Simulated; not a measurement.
# Where Br_F puts its levels in the gap of YF3 (Pnma), part 2 of 2

Charge states of Br_F in YF3 (Pnma), set against the band edges. Model: a cell of 64 host atoms with 1 F taken out and 1 Br put in.

Place-levels on PBEsol runs: charge-transition levels and formation energies with image-charge correction and potential alignment at the atomic sites.

So far. Step 3 (Levels against the band edges, PBEsol): Under PBEsol the gap is 7.89 eV, (+1/0) 1.38, (0/−1) 7.53 eV.

**4. Effect of the sampling**

The relaxations' own energies give the levels at their sampling, for comparison.

levels.relax_mesh.yaml reads:

```yaml
host:
  run: host.relax.run
  levels_from: { run: edges.relax.run }
states: [qm1_M1.relax.run, q0.relax.run, qp1_M1.relax.run]
chemical_potentials:
  F:
    energy: -797.642924
    dataset: <sha256 of the dataset>
  Br:
    energy: -2736.47272
    dataset: "<sha256 of the dataset>"
```

The run is started by

```bash
$ dft place-levels levels.relax_mesh.yaml -- --threads 4 --pin off --max-ram 7536MiB
```

Numbers of over 12 decimals in the logs are rounded to 6 here.

The log of the run:

```text
(+1/0) 1.380 eV above the valence edge, 6.506 eV under the conduction edge
(0/-1) 7.535 eV above the valence edge, 0.351 eV under the conduction edge
formation energy of charge +1: +4.255 eV with the Fermi level at the valence edge
formation energy of charge 0: +5.634 eV with the Fermi level at the valence edge
formation energy of charge -1: +13.169 eV with the Fermi level at the valence edge
  edges by pbesol of host.levels_from (edges.relax.run), its mesh sampled to repeats of 26.21 Å (the valence edge +0.054 eV and the conduction edge -0.116 eV from those of the host's own run), gap 7.885 eV; the host is sampled to repeats of 12.66 Å
[... the lines on each state left out ...]
```

It took 0.11 s on 4 threads of Arm Neoverse V2, shared host.

Levels between neighbouring charges, in eV above the valence top:

```tsv
	gap (eV)	(+1/0)	(0/−1)
one point at (¼, ¼, ¼)	7.89	1.38	7.53
a 2×2×2 shifted mesh	7.89	1.38	7.53
```

Going from one point at (¼, ¼, ¼) to a 2×2×2 shifted mesh moves the levels that carry no band-filling term by up to 0.00 eV and formation energies against the elements by up to 0.00 eV.

**5. Placing the levels, r2SCAN**

r2SCAN on the same structure is run to see how far the result rests on the functional, though not on the errors that semilocal functionals share; the sampling changes too, to one point at (¼, ¼, ¼), so differences hold both changes.

qm1_M1.r2scan/input.yaml reads:

```yaml
crystal:
  checkpoint: "../qm1_M1.relax.run"
  host: checkpoint
total_charge: -1
basis:
  ecutwfc: 500
  xc_grid: 2
hamiltonian:
  xc: r2scan
kpoints:
  mp_grid: { grid: [1, 1, 1], shift: [0.25, 0.25, 0.25] }
magnetization:
  spin_polarized: true
  initial_magnetization: 1
  spin_locking: { lock_magnetization: hard }
scf:
  occupations: { method: fermi_dirac, width: 0.01 }
  max_iter: 80
output:
  forces: true
  eigenvalues: true
  charged_corrections:
    epsilon: [2.82, 2.74, 2.68]
    static_epsilon: [10.04, 9.91, 15.72]
    defect_position: [0.614101, 0.449042, 0.689005]
checkpoint:
  write: "../qm1_M1.r2scan.run"
  compress: false
  write_wavefunctions: false
  write_every: 100000
```

The job ended after 2.1 min (4 threads; peak memory 3.4 GiB).

levels.r2scan.yaml reads:

```yaml
host:
  run: host.r2scan.run
  levels_from: { run: edges.r2scan.run }
states: [qm1_M1.r2scan.run, q0.r2scan.run, qp1_M1.r2scan.run]
geometry_from:
  qm1_M1.r2scan.run: qm1_M1.relax.run
  q0.r2scan.run: q0.relax.run
  qp1_M1.r2scan.run: qp1_M1.relax.run
  host.r2scan.run: host.relax.run
chemical_potentials:
  F:
    energy: -806.855705
    dataset: <sha256 of the dataset>
  Br:
    energy: -2792.85859
    dataset: "<sha256 of the dataset>"
```

The run is started by

```bash
$ dft place-levels levels.r2scan.yaml -- --threads 4 --pin off --max-ram 7536MiB
```

The log of the run:

```text
(+1/0) 1.656 eV above the valence edge, 7.092 eV under the conduction edge
(0/-1) 8.203 eV above the valence edge, 0.545 eV under the conduction edge
formation energy of charge +1: +4.552 eV with the Fermi level at the valence edge
formation energy of charge 0: +6.207 eV with the Fermi level at the valence edge
formation energy of charge -1: +14.411 eV with the Fermi level at the valence edge
  edges by r2scan of host.levels_from (edges.r2scan.run), its mesh sampled to repeats of 26.21 Å (the valence edge +0.052 eV and the conduction edge -0.108 eV from those of the host's own run), gap 8.748 eV; the host is sampled to repeats of 12.66 Å
[... the lines on each state left out ...]
```

Run time: 0.19 s. Hardware: 4 threads.

Under r2SCAN the gap is 8.75 eV, (+1/0) 1.66, (0/−1) 8.20 eV.

**6. A changed set-up**

The levels are placed again with one choice changed, to see how much they rest on it.

levels.try0.yaml is levels.point.yaml with these lines changed:

```diff
-static_epsilon: [10.04, 9.91, 15.72]
+static_epsilon: [2.82, 2.74, 2.68]
```

The run is started by

```bash
$ dft place-levels levels.try0.yaml -- --threads 4 --pin off --max-ram 7536MiB
```

The log of the run:

```text
(+1/0) 0.965 eV above the valence edge, 6.921 eV under the conduction edge
(0/-1) 7.953 eV above the valence edge, in the conduction band
formation energy of charge +1: +4.670 eV with the Fermi level at the valence edge
formation energy of charge 0: +5.635 eV with the Fermi level at the valence edge
formation energy of charge -1: +13.588 eV with the Fermi level at the valence edge
vertical -1 to 0: no energy, since no alignment is typed
vertical +1 to 0: no energy, since no alignment is typed
[...]
[... the lines on each state left out ...]
```

Elapsed: 0.31 s, on 4 threads of Arm Neoverse V2, shared host.

The change: the electronic dielectric constant for relaxed ions.

Levels in eV above the valence top; the changed ones are not the defect's:

```tsv
	gap (eV)	(+1/0)	(0/−1)
changed	7.89	0.96	7.95
as set up	7.89	1.38	7.53
```

The largest shift is 0.42 eV.

**7. A changed set-up**

The levels are placed again with one choice changed, to see how much they rest on it.

levels.try1.yaml is levels.point.yaml with these lines changed:

```diff
-epsilon: [2.82, 2.74, 2.68]
-static_epsilon: [10.04, 9.91, 15.72]
+epsilon: 500.0
+static_epsilon: 500.0
```

The run is started by

```bash
$ dft place-levels levels.try1.yaml -- --threads 4 --pin off --max-ram 7536MiB
```

The log of the run:

```text
(+1/0) 1.499 eV above the valence edge, 6.386 eV under the conduction edge
(0/-1) 7.419 eV above the valence edge, 0.466 eV under the conduction edge
formation energy of charge +1: +4.136 eV with the Fermi level at the valence edge
formation energy of charge 0: +5.635 eV with the Fermi level at the valence edge
formation energy of charge -1: +13.054 eV with the Fermi level at the valence edge
vertical -1 to 0: no energy, since no alignment is typed
vertical +1 to 0: no energy, since no alignment is typed
[...]
[... the lines on each state left out ...]
```

It took 0.31 s on 4 threads of Arm Neoverse V2, shared host.

The change: a very large dielectric constant, which removes the point-charge term and changes the alignment.

Levels in eV above the valence top; the changed ones are not the defect's:

```tsv
	gap (eV)	(+1/0)	(0/−1)
changed	7.89	1.50	7.42
as set up	7.89	1.38	7.53
```

The largest shift is 0.12 eV.

**8. Cost and result**

Levels between neighbouring charges, in eV above each run's own valence top:

```tsv
	gap (eV)	(+1/0)	(0/−1)	CPU time a state at this stage (restarts are quicker than cold starts)
PBEsol, 2×2×2 shifted mesh	7.89	1.38	7.53	8.1 min
r2SCAN on PBEsol structures, (¼, ¼, ¼)	8.75	1.66	8.20	5.4 min
```

**9. Summary of results**

```yaml
gap_of_the_host: 7.89 eV (PBEsol)
level_plus_1_over_0: 1.38 eV above the valence top
level_0_minus_1: 7.53 eV above the valence top
lowest_of_the_charges_placed_just_above_the_valence_top_0p02_ev: +1
lowest_of_the_charges_placed_just_below_the_conduction_bottom_0p02_ev: −1
lowest_formation_energy_at_mid_gap_of_the_charges_run_elemental_references: 5.63 eV
```

What this shows: Of the charges placed (−1, 0 and +1), the lowest changes at 1.38 eV (+1/0) and 7.53 eV (0/−1) above the valence top, in a gap of 7.89 eV. Charges above +1 and below −1 were not placed, so these runs say nothing of levels that involve them. States placed: +1 at 1 μB; 0 at 0 μB; −1 at 1 μB. Other spin states or structures, where not listed, weren't placed. Br is taken at its element; compounds, which aren't counted here, bound the chemical potentials and would shift these formation energies. Going from one point at (¼, ¼, ¼) to a 2×2×2 shifted mesh moves the levels that carry no band-filling term by up to 0.00 eV and formation energies against the elements by up to 0.00 eV. Keep in mind: the images are only 8.7 Å apart; PBEsol makes the gap too small and tends to spread out bound carriers; where a gas molecule sets a chemical potential or the host's formation energy, its binding is uncorrected.

[Logs are printed without paths, hosts, clocks, repeated set-up lines and the standing remarks that a program may print on its own settings, such as how far it seeks lower states.]

[Hosts, paths, dates, database ids (printed as entryN), source tags and the programs' standing remarks are cut or masked in the printed files.]

[Where a table of states has a column of steps, it counts the stored structures, which are thinned; the runs took as many ionic steps or more.]

[A defect's name tells the site on which it was built; relaxed atoms can leave that site.]

[For some hosts the program warned that the k-mesh of the response run may be too coarse for force constants and the static dielectric constant; such warnings are not shown here.]
